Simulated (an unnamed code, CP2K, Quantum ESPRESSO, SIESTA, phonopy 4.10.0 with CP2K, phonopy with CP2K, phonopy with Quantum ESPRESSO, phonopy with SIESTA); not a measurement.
# FeSi2 (Linzhiite): zone-centre modes from displaced atoms, part 3 of 3

Aim: the zone-centre modes of FeSi2 (Linzhiite) from the forces on displaced atoms, in more than one program.

Quantum ESPRESSO 7.5; DFT LDA, plane waves, GBRV ultrasoft pseudopotentials (first level; the others are named where they enter).

So far, highest optical zone-centre mode (no LO-TO term) (cm⁻¹): step 5 (from forces to phonons, Quantum ESPRESSO LDA (own cell)) 565; step 8 (from forces to phonons, SIESTA LDA SZP) 604; step 12 (force constants by phonopy, CP2K LDA DZVP-MOLOPT-SR-GTH) 565.

### Step 16. From forces to phonons, CP2K GFN1-xTB

Level of this step: GFN1-xTB tight binding, periodic (phonopy 4.10.0 with CP2K).

phonons.py reads:

```python
import numpy as np
import phonopy

ph = phonopy.load('phonopy_disp.yaml', produce_fc=False, is_nac=False)
f = np.load('forces.npy')
ph.forces = f - f.mean(axis=1, keepdims=True)
ph.produce_force_constants()
ph.symmetrize_force_constants()
ph.run_qpoints([[0, 0, 0]])
print('THz', np.round(ph.qpoints.frequencies[0], 3))
ph.set_irreps([0, 0, 0], degeneracy_tolerance=0.05)
ph.show_irreps()
```

On the command line:

```console
> python phonons.py
```

Output:

```text
THz [ 0.     0.     0.     8.167  8.167 11.771 11.771 11.957 20.207]

-------------------------------
  Irreducible representations
-------------------------------
q-point: [0. 0. 0.]
Point group: 4/mmm
Point group at q-point: 4/mmm

Original rotation matrices:

     1         2         3         4         5         6
 --------  --------  --------  --------  --------  --------
  1  0  0  -1  0  0   0 -1  0   0  1  0  -1  0  0   1  0  0
  0  1  0   0 -1  0   1  0  0  -1  0  0   0 -1  0   0  1  0
  0  0  1   0  0 -1   0  0  1   0  0 -1   0  0  1   0  0 -1

     7         8         9        10        11        12
 --------  --------  --------  --------  --------  --------
[...]
13        14        15        16
 --------  --------  --------  --------
 -1  0  0   1  0  0   0  1  0   0 -1  0
  0  1  0   0 -1  0   1  0  0  -1  0  0
  0  0 -1   0  0  1   0  0 -1   0  0  1

Transformation matrix:

 1.000  0.000  0.000
 0.000  1.000  0.000
 0.000  0.000  1.000

Rotation matrices after transformation matrix:

     E         i        C4        S4        C2        sgh
[...]
C4        S4        C2'       sgv      C2''       sgd
 --------  --------  --------  --------  --------  --------
[...]
-1  0  0   1  0  0   0 -1  0   0  1  0  -1  0  0   1  0  0
  0  0  1   0  0 -1   0  0 -1   0  0  1   0  0 -1   0  0  1

    C2'       sgv      C2''       sgd
 --------  --------  --------  --------
 -1  0  0   1  0  0   0  1  0   0 -1  0
  0  1  0   0 -1  0   1  0  0  -1  0  0
  0  0 -1   0  0  1   0  0 -1   0  0  1

Character table:

  1 (   0.000): Not found. Try adjusting tolerance value in IRREPS.
    ( 3,   0.0) ( 3, 180.0) ( 1,   0.0) ( 1, 180.0) ( 1, 180.0) ( 1,   0.0)
    ( 1,   0.0) ( 1, 180.0) ( 1, 180.0) ( 1,   0.0) ( 1, 180.0) ( 1,   0.0)
    ( 1, 180.0) ( 1,   0.0) ( 1, 180.0) ( 1,   0.0)

  4 (   8.167): Eg
    ( 2,   0.0) ( 2,   0.0) ( 0,   0.0) ( 0,   0.0) ( 2, 180.0) ( 2, 180.0)
[...]
( 0,   0.0) ( 0,   0.0) ( 0,   0.0) ( 0,   0.0)

  6 (  11.771): Eu
[...]
( 0,   0.0) ( 0,   0.0) ( 0,   0.0) ( 0,   0.0)

  8 (  11.957): A2u
[...]
( 1, 180.0) ( 1,   0.0) ( 1, 180.0) ( 1,   0.0)

  9 (  20.207): A1g
    ( 1,   0.0) ( 1,   0.0) ( 1,   0.0) ( 1,   0.0) ( 1,   0.0) ( 1,   0.0)
    ( 1,   0.0) ( 1,   0.0) ( 1,   0.0) ( 1,   0.0) ( 1,   0.0) ( 1,   0.0)
    ( 1,   0.0) ( 1,   0.0) ( 1,   0.0) ( 1,   0.0)
```

Worked out from the results:

| Property | Result |
| --- | --- |
| highest optical zone-centre mode (no LO-TO term) | 674.0 cm⁻¹ |
| lowest optical zone-centre mode | 272.4 cm⁻¹ |

No LO-TO term; unit eigenvectors of the mass-weighted matrix. The modes at Γ (shares of kinetic energy by element, %):

```
mode  frequency (cm⁻¹)  Fe %  Si %
   1               0.0    50    50
   2               0.0    50    50
   3               0.0    50    50
   4             272.4     0   100
   5             272.4     0   100
   6             392.6    50    50
   7             392.6    50    50
   8             398.8    50    50
   9             674.0     0   100
```

The highest optical mode goes from 565 cm⁻¹ in the first level to 674 cm⁻¹ in the same cell, which was relaxed with LDA and not with GFN1-xTB.

### Step 17. Side by side: Quantum ESPRESSO LDA GBRV ultrasoft 45 (own cell) and CP2K GFN1-xTB

Modes are paired by rank here, not by symmetry.

Numbers from this step:

| Property | Result |
| --- | --- |
| root-mean-square difference | 76.21 cm⁻¹ |
| largest difference | 109.4 cm⁻¹ |

Mode numbers are those of the first run; the acoustic modes at Γ are left out. Frequencies side by side, by row:

```csv
q (reciprocal lattice),mode,Quantum ESPRESSO LDA GBRV ultrasoft 45 (own cell) (cm⁻¹),CP2K GFN1-xTB (cm⁻¹)
0 0 0,4,231.9,272.4
0 0 0,5,231.9,272.4
0 0 0,6,296,392.6
0 0 0,7,296,392.6
0 0 0,8,368.6,398.8
0 0 0,9,564.6,674
```

The largest difference on the solved modes is 109.4 cm⁻¹, 19 % of the first level's highest frequency, between 565 and 674 cm⁻¹ as paired by rank.

### Step 18. All levels side by side

Results are set side by side.

Optical modes at the zone centre, no LO-TO term. Levels:

```
                                            level  volume (Å³/atom)  highest (cm⁻¹)  median (cm⁻¹)  lowest optical (cm⁻¹)  imaginary modes
Quantum ESPRESSO LDA GBRV ultrasoft 45 (own cell)             11.95           564.6            296                  231.9                0
                                   SIESTA LDA SZP             11.95           604.3          304.5                  229.9                0
                 CP2K LDA DZVP-MOLOPT-SR-GTH 1200             11.95           564.6          294.7                  232.7                0
                                    CP2K GFN1-xTB             11.95             674          392.6                  272.4                0
```

The highest mode spans 564.6 to 674.0 cm⁻¹ over the rows.

### Step 19. Summary of results

| Property | Result |
| --- | --- |
| space group after relaxation | P4/mmm |
| highest and lowest optical mode, Quantum ESPRESSO LDA GBRV ultrasoft 45 (own cell) | 565 and 232 cm⁻¹ |
| highest and lowest optical mode, SIESTA LDA SZP | 604 and 230 cm⁻¹ |
| highest and lowest optical mode, CP2K LDA DZVP-MOLOPT-SR-GTH 1200 | 565 and 233 cm⁻¹ |
| highest and lowest optical mode, CP2K GFN1-xTB | 674 and 272 cm⁻¹ |
| highest optical zone-centre mode (no LO-TO term) (first level) | 564.6 cm⁻¹ |

**Reading.** With Quantum ESPRESSO LDA the optical modes of FeSi2 (Linzhiite) at the zone centre run from 232 to 565 cm⁻¹, so it is stable at Γ. In the first level's cell, CP2K LDA DZVP-MOLOPT-SR-GTH 1200 misses Quantum ESPRESSO LDA GBRV ultrasoft 45 by 0.17 %, and CP2K GFN1-xTB, the farthest, misses it by 13 % of its highest frequency (root mean square). Of the further levels SIESTA LDA SZP and CP2K LDA DZVP-MOLOPT-SR-GTH 1200 stand closest, 3.1 % apart by the same measure. Where modes are paired by rank, a crossing of modes can hide larger changes than these shares show. No row of the table has an imaginary mode at the zone centre; other wavevectors were not solved. Fitted and semiempirical models are trusted only near the systems that they were fitted to. These are harmonic frequencies at zero temperature: anharmonic shifts and linewidths and thermal expansion are left out. In a metal the frequencies hang on the k mesh and the smearing, most of all near Kohn anomalies. The runs are without spin polarisation, although the cell has an odd electron count or an open d or f shell, so a magnetic state was not tested. The unnamed code's run uses PAW files made for PBE under another functional. The electrons are smeared by 0.0999611 and 0.1 eV in the forces, which acts like an electron temperature; in a metal or semimetal, modes can move by several per cent with it and with the k mesh.

Wall times in the study that this comes from, which may hold more runs than are used here (FeSi2, 3 atoms), all on 4 threads of Arm Neoverse V2, shared host:

| program | run | level | k-mesh | cutoff | basis | supercell | wall time |
| --- | --- | --- | --- | --- | --- | --- | --- |
| unnamed code | SCF | LDA | 6×6×4 | 420 eV | – | – | 0.91 s |

[Host names and launcher messages were left out of these logs when they were recorded.]

[Logs are printed without paths, hosts, clocks, repeated set-up lines and the standing remarks that a program may print on its own settings, such as how far it seeks lower states.]

[Hosts, paths, dates, database ids (printed as entryN), source tags and the programs' standing remarks are cut or masked in the printed files.]
